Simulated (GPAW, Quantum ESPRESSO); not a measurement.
# Core-hole calculation of the O K edge in MgV2O6 (C2/m)

What does one-electron theory with a core hole give for the O K edge of MgV2O6 (C2/m)?

Program: GPAW 26.7.0. Level of theory: X-ray absorption from dipole matrix elements to empty bands, plane-wave PAW LDA+U. Results are calculated unless marked as measured.

### Step 1. Starting point

The structure is monoclinic, space group C2/m (No. 12). Conventional cell: a = 9.279 Å, b = 3.502 Å, c = 6.731 Å, α = 90.00°, β = 111.77°, γ = 90.00°. Nearest to V lie 5 O at 1.67 to 2.11 Å. Mg has 6 O at 2.02 to 2.20 Å nearest. Nearest to O lie 1 V at 1.67 Å and 2 Mg at 2.20 Å. Nearest to O lie 3 V at 1.85 to 2.11 Å. O has 1 V at 1.67 Å and 1 Mg at 2.02 Å nearest. Farther neighbours and most contacts between anions are not listed.

Structure file:

```xyz
9
Lattice="4.6395 -1.7510 0.0000 4.6395 1.7510 0.0000 -2.4964 0.0000 6.2509" Properties=species:S:1:pos:R:3 pbc="T T T"
V     0.1695    0.0000    4.1031
V     6.6131    0.0000    2.1478
Mg    0.0000    0.0000    0.0000
O     1.0183    0.0000    5.5427
O     5.7643    0.0000    0.7082
O     1.7632    0.0000    2.7179
O     5.0194    0.0000    3.5330
O    -1.4417    0.0000    4.5232
O     8.2243    0.0000    1.7278
```

### Step 2. Ground state of the crystal

The ground state comes first: it tells whether the system has a gap, which decides how the excited electron is treated.

scf.py

```python
import numpy as np
from ase import Atoms
from ase.parallel import parprint, paropen
from gpaw import GPAW, PW, FermiDirac, Mixer, MixerDif, setup_paths
from gpaw.test import gen
setup_paths.insert(0, '.')
gen('O', name='nch1s', xcname='LDA', corehole=(1, 0, 0), write_xml=True)
from gpaw.mpi import world
world.barrier()

atoms = Atoms('V2MgO6',
    cell=[[4.6395, -1.751, 0],
     [4.6395, 1.751, 0],
     [-2.49640426, 0, 6.25094607]],
    scaled_positions=[[0.19486, 0.19486, 0.6564],
     [0.80514, 0.80514, 0.3436],
     [0, 0, 0],
     [0.3483, 0.3483, 0.8867],
     [0.6517, 0.6517, 0.1133],
     [0.307, 0.307, 0.4348],
     [0.693, 0.693, 0.5652],
     [0.0393, 0.0393, 0.7236],
     [0.9607, 0.9607, 0.2764]],
    magmoms=[2.0, -2.0, 0.0, 0.0, 0.0, 0.0, 0.0, 0.0, 0.0],
    pbc=True)
atoms.calc = calc = GPAW(legacy_gpaw=True, mode=PW(500, force_complex_dtype=True), xc='LDA', setups={'V': ':d,3', 3: 'nch1s'},
    kpts={'size': (5, 5, 3), 'gamma': True}, occupations=FermiDirac(0.05),
    charge=0, mixer=MixerDif(0.05, 8, 50), maxiter=150,
    convergence={'density': 0.0001, 'eigenstates': 1e-6}, txt='scf.txt')
energy = atoms.get_potential_energy() + calc.get_reference_energy()
ef = calc.get_fermi_level()
out = dict(energy=energy, fermi=ef, forces=atoms.get_forces().tolist(), magmoms=atoms.get_magnetic_moments().tolist())
parprint(f'all-electron energy {energy:.4f} eV, Fermi level {ef:.4f} eV')
ev = np.array([[calc.get_eigenvalues(k, s) for k in range(len(calc.get_ibz_k_points()))] for s in range(calc.get_number_of_spins())])
out['homo'], out['lumo'], out['counts'] = ev[ev < ef].max(), ev[ev > ef].min(), sorted(set((ev < ef).sum((0, 2)).tolist()))
out['filled'] = (ev[:, 0] < ef).sum(1).tolist()
import json
with paropen('out.json', 'w') as f:
    json.dump(out, f)
```

Started as:

```
$ OMP_NUM_THREADS=1 mpirun -n 4 gpaw python scf.py
```

Numbers of over 12 decimals in the logs are rounded to 6 here.

Output:

```text
Input parameters:
  convergence: {density: 0.0001,
                eigenstates: 1e-06}
  kpts: {gamma: True,
         size: (5, 5, 3)}
  maxiter: 150
  mixer: {backend: pulay,
          beta: 0.05,
          method: difference,
          nmaxold: 8,
          weight: 50}
  mode: {ecut: 500.0,
         force_complex_dtype: True,
         name: pw}
  occupations: {fixmagmom: False,
                name: fermi-dirac,
                width: 0.05}
  setups: {3: nch1s,
           V: :d,3}

Initialize ...

[... PAW data sets ...]

Reference energy: -69129.882096  # eV

Spin-polarized calculation.
Initial magnetic moment: 0.000000

[... convergence settings ...]
Symmetries present (total): 2
  [... symmetry matrices ...]

75 k-points: 5 x 5 x 3 Monkhorst-Pack grid
24 k-points in the irreducible part of the Brillouin zone
       k-points in crystal coordinates                weights
   0:     0.00000000    0.00000000    0.00000000          1/75
   1:     0.00000000    0.00000000    0.33333333          2/75
   2:     0.20000000   -0.20000000    0.00000000          2/75
   3:     0.20000000   -0.20000000    0.33333333          4/75
   4:     0.20000000    0.00000000   -0.33333333          4/75
   5:     0.20000000    0.00000000    0.00000000          4/75
   6:     0.20000000    0.00000000    0.33333333          4/75
   7:     0.20000000    0.20000000   -0.33333333          2/75
   8:     0.20000000    0.20000000    0.00000000          2/75
   9:     0.20000000    0.20000000    0.33333333          2/75
          ...
  23:     0.40000000    0.40000000    0.33333333          2/75

Wave functions: Plane wave expansion
  Cutoff energy: 500.000 eV
  Number of coefficients (min, max): 2562, 2603
  Pulay-stress correction: 0.000000 eV/Ang^3 (de/decut=0.000000)
  Using FFTW library
  Wavefunction extrapolation:
    Improved wavefunction reuse through dual PAW basis

Occupation numbers: Fermi-Dirac:
  width: 0.0500  # eV

Eigensolver
   Davidson(niter=2)

Densities:
  Coarse grid: 27*27*35 grid
  Fine grid: 54*54*70 grid
  Total Charge: 0.000000

Density mixing:
  Method: difference
  Backend: pulay
  Linear mixing parameter: 0.05
  old densities: 8
  Width of damping distribution: 1.1
  Damping of long wavelength oscillations: 50

[... Hamiltonian set-up ...]
Number of atoms: 9
Number of atomic orbitals: 58
Number of bands in calculation: 48
Number of valence electrons: 72
Bands to converge: occupied

... initialized

Initializing position-dependent things.

Density initialized from atomic densities
Creating initial wave functions:
  48 bands from LCAO basis set

             O
       O   V
                       O
               O
                           V   O

           Mg            O

Atomic positions and initial magnetic moments

Positions:
   0 V      0.169466    0.000000    4.103121    ( 0.0000,  0.0000,  2.0000)
   1 V      6.613130    0.000000    2.147825    ( 0.0000,  0.0000, -2.0000)
   2 Mg     0.000000    0.000000    0.000000    ( 0.0000,  0.0000,  0.0000)
   3 O      1.018314    0.000000    5.542714    ( 0.0000,  0.0000,  0.0000)
   4 O      5.764282    0.000000    0.708232    ( 0.0000,  0.0000,  0.0000)
   5 O      1.763216    0.000000    2.717911    ( 0.0000,  0.0000,  0.0000)
   6 O      5.019379    0.000000    3.533035    ( 0.0000,  0.0000,  0.0000)
   7 O     -1.441733    0.000000    4.523185    ( 0.0000,  0.0000,  0.0000)
   8 O      8.224329    0.000000    1.727761    ( 0.0000,  0.0000,  0.0000)

Unit cell:
           periodic     x           y           z      points  spacing
  1. axis:    yes    4.639500   -1.751000    0.000000    27     0.1202
  2. axis:    yes    4.639500    1.751000    0.000000    27     0.1202
  3. axis:    yes   -2.496404    0.000000    6.250946    35     0.1786

  Lengths:   4.958927   4.958927   6.731000
  Angles:  110.303408 110.303408  41.354153

Effective grid spacing dv^(1/3) = 0.1585

iter:   1   -80.904919                   +0.0000
iter:   2   -77.842971   -0.76  -0.95    +0.0000
iter:   3   -72.663273   -0.15  -1.01    +0.0000
iter:   4   -71.162482   -1.69  -1.27    +0.0000
iter:   5   -71.181288   -1.37  -1.36    +0.0000
iter:   6   -70.429445   -1.13  -1.32    +0.0000
iter:   7   -70.464322   -2.19  -1.67    +0.0000
iter:   8   -71.543391   -1.40  -1.67    -0.0000
[...]
iter:  14   -70.148691   -1.77  -2.29    -0.0000
iter:  15   -70.092442   -2.03  -2.14    -0.0000
iter:  16   -70.088825   -3.85  -2.67    -0.0000
iter:  17   -70.088513c  -3.36  -2.84    -0.0000
iter:  18   -70.088486c  -3.93  -2.96    +0.0000
iter:  19   -70.088331c  -5.17  -3.10    +0.0000
iter:  20   -70.088361c  -4.79  -3.17    -0.0000
iter:  21   -70.088183c  -4.90  -3.38    -0.0000
iter:  22   -70.088182c  -5.83  -3.91    -0.0000
iter:  23   -70.088198c  -5.80  -3.93    -0.0000
iter:  24   -70.088186c  -5.56  -3.92    -0.0000
iter:  25   -70.088186c  -6.86c -4.41c   -0.0000

Converged after 25 iterations.

Dipole moment: (-0.000000, -0.000000, 0.000000) |e|*Ang

Total magnetic moment: (0.000000, 0.000000, -0.000000)
Local magnetic moments:
   0 V  ( 0.000000,  0.000000,  0.000000)
   1 V  ( 0.000000,  0.000000, -0.000000)
   2 Mg ( 0.000000,  0.000000,  0.000000)
   3 O  ( 0.000000,  0.000000, -0.000000)
   4 O  ( 0.000000,  0.000000,  0.000000)
   5 O  ( 0.000000,  0.000000,  0.000000)
   6 O  ( 0.000000,  0.000000, -0.000000)
   7 O  ( 0.000000,  0.000000,  0.000000)
   8 O  ( 0.000000,  0.000000, -0.000000)

Energy contributions relative to reference atoms: (reference = -69129.882096)

Kinetic:        +26.551615
Potential:      -38.575879
External:        +0.000000
XC:             -57.881518
Entropy (-ST):   -0.000000
Local:           -0.182405
SIC:             +0.000000
--------------------------
Free energy:    -70.088186
Extrapolated:   -70.088186

Spin contamination: 0.000000 electrons
Showing only first 2 kpts
                      Up                     Down
 Kpt  Band  Eigenvalues  Occupancy  Eigenvalues  Occupancy
  0    34      2.10990    1.00000      2.10990    1.00000
  0    35      2.14193    1.00000      2.14193    1.00000
  0    36      5.67703    0.00000      5.67703    0.00000
  0    37      5.73489    0.00000      5.73489    0.00000

  1    34      1.90744    1.00000      1.90744    1.00000
  1    35      2.26876    1.00000      2.26876    1.00000
  1    36      5.54267    0.00000      5.54267    0.00000
  1    37      5.88158    0.00000      5.88158    0.00000

Fermi level: 3.95101

Gap: 2.843 eV
Transition (v -> c):
  (s=0, k=17, n=35, [0.40, 0.00, 0.33]) -> (s=1, k=12, n=36, [0.40, -0.20, -0.33])
Direct/indirect transitions are different
Direct gap: 2.847 eV
Transition at: (s=0->1, k=17, n=35, [0.40, 0.00, 0.33])

Forces in eV/Ang:
  0 V    -0.16000    0.00000    0.20306
  1 V     0.16000    0.00000   -0.20306
  2 Mg    0.00000    0.00000   -0.00000
  3 O    -0.09755    0.00000   -0.40069
  4 O     0.09755    0.00000    0.40069
  5 O    -0.12949    0.00000   -0.13101
  6 O     0.12949    0.00000    0.13101
  7 O     0.41874    0.00000   -0.14702
  8 O    -0.41874    0.00000    0.14702
Scalar-relativistic atomic LDA calculation for O (Oxygen, Z=8)
Core hole in 1s state (1s occupation: 2.0)
300 radial gridpoints.
|------------------------------------------------|
|------------------------------------------------|
[... the atom generator's iteration count ...]

Energy contributions:
-------------------------
Kinetic:      +74.266897
XC:            -7.772280
Potential:   -141.018865
-------------------------
Total:        -74.524248

state      eigenvalue         ekin         rmax
-----------------------------------------------
1s^2.0 :   -18.772897    28.821965        0.130
2s^2.0 :    -0.872866     3.204810        0.874
2p^4.0 :    -0.337925     2.553337        0.813
-----------------------------------------------
(units: Bohr and Hartree)

Generating PAW setup
Kinetic energy of the core from tauc = 57.689706
Cutoffs:
rc(s)=1.300
rc(p)=1.130
rc(d)=1.170
rc(vbar)=1.300
rc(comp)=1.260
rc(nct)=1.300

Kinetic energy of the core states: 57.643930
Charge: 0.0
Core electrons: 2.0
Valence electrons: 6.0
Pseudo-core charge: 0.000776
Shape function alpha=6.299
Pseudo-electron charge 5.666261
state    eigenvalue         norm
--------------------------------
2s(2) :    -0.872866     1.079797
*s    :     0.127134
2p(4) :    -0.337925     0.876472
*p    :     0.662075
*d    :     0.000000
--------------------------------

Diagonalizing with gridspacing h=0.050

state   all-electron     PAW
-------------------------------
2s:      -0.872866    -0.873954
2p:      -0.337925    -0.341740
*d:                    0.050276
*f:                    0.077289
-------------------------------
all-electron energy -69199.9703 eV, Fermi level 3.9510 eV
```

Wall time 87 s (4 MPI ranks of Arm Neoverse V1, shared host); peak memory 0.35 GiB.

The mesh shows a gap of 2.84 eV, so the hole is first treated in a charged cell, without the excited electron.

### Step 3. Reference energy of the supercell

The photon energy needs a difference of total energies, so the cell and mesh of the coming hole run are first run without a hole.

scf.py

```python
import numpy as np
from ase import Atoms
from ase.parallel import parprint, paropen
from gpaw import GPAW, PW, FermiDirac, Mixer, MixerDif, setup_paths
from gpaw.test import gen
setup_paths.insert(0, '.')
gen('O', name='nch1s', xcname='LDA', corehole=(1, 0, 0), write_xml=True)
from gpaw.mpi import world
world.barrier()

atoms = Atoms('V4Mg2O12',
    cell=[[4.6395, -1.751, 0],
     [2.14309574, 1.751, 6.25094607],
     [0, -7.004, 0]],
    scaled_positions=[[0.73332, 0.6564, 0.23077],
     [0.73332, 0.6564, 0.73077],
     [0.26668, 0.3436, 0.76923],
     [0.26668, 0.3436, 0.26923],
     [0, 0, 0],
     [0, 0, 0.5],
     [0.8099, 0.8867, 0.2692],
     [0.8099, 0.8867, 0.7692],
     [0.1901, 0.1133, 0.7308],
     [0.1901, 0.1133, 0.2308],
     [0.1792, 0.4348, 0.0639],
     [0.1792, 0.4348, 0.5639],
     [0.8208, 0.5652, 0.9361],
     [0.8208, 0.5652, 0.4361],
     [0.355, 0.7236, 0.34215],
     [0.355, 0.7236, 0.84215],
     [0.645, 0.2764, 0.65785],
     [0.645, 0.2764, 0.15785]],
    magmoms=[2.0, 2.0, -2.0, -2.0, 0.0, 0.0, 0.0, 0.0, 0.0, 0.0, 0.0, 0.0, 0.0, 0.0, 0.0, 0.0, 0.0, 0.0],
    pbc=True)
atoms.calc = calc = GPAW(legacy_gpaw=True, mode=PW(500, force_complex_dtype=True), xc='LDA', setups={'V': ':d,3', 6: 'nch1s'},
    kpts={'size': (3, 2, 2), 'gamma': True}, occupations=FermiDirac(0.02),
    charge=0, mixer=MixerDif(0.05, 8, 50), maxiter=150,
    convergence={'density': 0.0001, 'eigenstates': 1e-6}, txt='scf.txt')
energy = atoms.get_potential_energy() + calc.get_reference_energy()
ef = calc.get_fermi_level()
out = dict(energy=energy, fermi=ef, forces=atoms.get_forces().tolist(), magmoms=atoms.get_magnetic_moments().tolist())
parprint(f'all-electron energy {energy:.4f} eV, Fermi level {ef:.4f} eV')
ev = np.array([[calc.get_eigenvalues(k, s) for k in range(len(calc.get_ibz_k_points()))] for s in range(calc.get_number_of_spins())])
out['homo'], out['lumo'], out['counts'] = ev[ev < ef].max(), ev[ev > ef].min(), sorted(set((ev < ef).sum((0, 2)).tolist()))
out['filled'] = (ev[:, 0] < ef).sum(1).tolist()
import json
with paropen('out.json', 'w') as f:
    json.dump(out, f)
```

Output:

```text
Input parameters:
  convergence: {density: 0.0001,
                eigenstates: 1e-06}
  kpts: {gamma: True,
         size: (3, 2, 2)}
  maxiter: 150
  mixer: {backend: pulay,
          beta: 0.05,
          method: difference,
          nmaxold: 8,
          weight: 50}
  mode: {ecut: 500.0,
         force_complex_dtype: True,
         name: pw}
  occupations: {fixmagmom: False,
                name: fermi-dirac,
[...]
2s(2) :    -0.872866     1.079797
*s    :     0.127134
2p(4) :    -0.337925     0.876472
*p    :     0.662075
*d    :     0.000000
--------------------------------

Diagonalizing with gridspacing h=0.050

state   all-electron     PAW
-------------------------------
2s:      -0.872866    -0.873954
2p:      -0.337925    -0.341740
*d:                    0.050276
*f:                    0.077289
-------------------------------
all-electron energy -138399.9338 eV, Fermi level 4.1437 eV
[key lines of the parts left out:]
Converged after 23 iterations.
Dipole moment: (0.000001, -0.000013, -0.000001) |e|*Ang
Free energy:   -140.169597
Fermi level: 4.14368
```

Elapsed: 1.8 min, on 4 MPI ranks; peak memory 0.47 GiB; 7 min of CPU time.

Reference energy: -138399.934 eV with the cores included.

(Part 1 of 3 ends here.)

[Banner, clock and machine lines of the logs are left out without a mark of their own.]

[Logs are printed without paths, hosts, clocks, repeated set-up lines and the standing remarks that a program may print on its own settings, such as how far it seeks lower states.]

[Hosts, paths, dates, database ids (printed as entryN), source tags and the programs' standing remarks are cut or masked in the printed files.]

[Lists of maxima count a maximum above −3 eV only where it reaches 4 % of the highest in the window and stands out from its surroundings by 2 % of it (1.5 % where it reaches 55 %); shoulders and weaker maxima are passed over, and of the rest the first, up to two pre-edge ones and the few strongest are named.]

[This study's Quantum ESPRESSO runs used version 7.5.]
